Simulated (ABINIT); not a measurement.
Two runs on SrTiO3 (Tausonite).

It takes space group Pm-3m (No. 221, cubic). Conventional cell: a = 3.905 Å, b = 3.905 Å, c = 3.905 Å, α = 90.00°, β = 90.00°, γ = 90.00°. Nearest to Sr lie 12 O at 2.76 Å. Nearest to Ti lie 6 O at 1.95 Å. O has 2 Ti at 1.95 Å and 4 Sr at 2.76 Å nearest. Farther neighbours and most contacts between anions are not listed.

```
Sr Ti O
1.0
     3.90528    0.00000    0.00000
     0.00000    3.90528    0.00000
     0.00000    0.00000    3.90528
Sr Ti O
1 1 3
Cartesian
  1.9526 1.9526 1.9526
  0.0000 0.0000 0.0000
  1.9526 0.0000 0.0000
  0.0000 1.9526 0.0000
  0.0000 0.0000 1.9526
```

The cell and positions come from the Crystallography Open Database and are kept as given unless a step says otherwise.

The first (ABINIT, G0W0 on PBE, norm-conserving files, 4×4×4 mesh, 176 bands, screening to 163.3 eV, Godby-Needs plasmon pole) moved the gap on the mesh from 1.91 eV to 3.47 eV.

Question: What gap does the second give (ABINIT, evGW0 on PBE, norm-conserving files, 4×4×4 mesh, 176 bands, screening to 163.3 eV, Godby-Needs plasmon pole, carried to self-consistency)?

3.83 eV, that is +0.36 eV from the first. Updating the levels in G widens the gap a little.

The 4×4×4 mesh is coarse for this cell, which bears on the long-range parts of exchange and screening.

This is the ideal cubic cell; many perovskites, halides above all, are cubic only on average, and local tilts or off-centring can widen the gap.

Wall times in the study that this comes from, which may hold more runs than are used here (ABINIT, PBE, SrTiO3, 5 atoms, cutoff 38 Ha), all on 4 MPI ranks of Arm Neoverse V2, shared host:

| run | k-mesh | bands | screening cutoff | frequencies | runs | wall time |
| --- | --- | --- | --- | --- | --- | --- |
| SCF | 6×6×6 | – | – | – | 1 | 32 s |
| states at fixed density | 4×4×4 | 184 | – | – | 1 | 2.8 min |
| screening | 4×4×4 | 176 | 6 Ha | plasmon pole | 1 | 1.8 min |
| G0W0 self-energy | 4×4×4 | 176 | 6 Ha | plasmon pole | 1 | 18 s |
| evGW0 self-energy, one cycle | 4×4×4 | 176 | 6 Ha | plasmon pole | 4 | 8.9 to 9 min each |

Each time is that of one step. Some steps read the files of earlier runs, which need not all be listed here.

[Paths, hosts, dates, memory and timing lines, banners, echoed tables and standing remarks are left out of the program output.]

[Logs are printed without paths, hosts, clocks, repeated set-up lines and the standing remarks that a program may print on its own settings, such as how far it seeks lower states.]

[Runs of the session that timed out or met a known fault of the program may be left out.]

[Hosts, paths, dates, database ids (printed as entryN), source tags and the programs' standing remarks are cut or masked in the printed files.]

[G0W0 gaps are taken among the corrected bands and points alone; a level outside them can change the order at an edge.]

[Where the unnamed code stands beside ABINIT at settings called matched, ABINIT's density can come from a denser mesh and the files from another edition; pairs whose starting gaps differed by over 0.03 eV were left out, so agreement reads better than it is.]
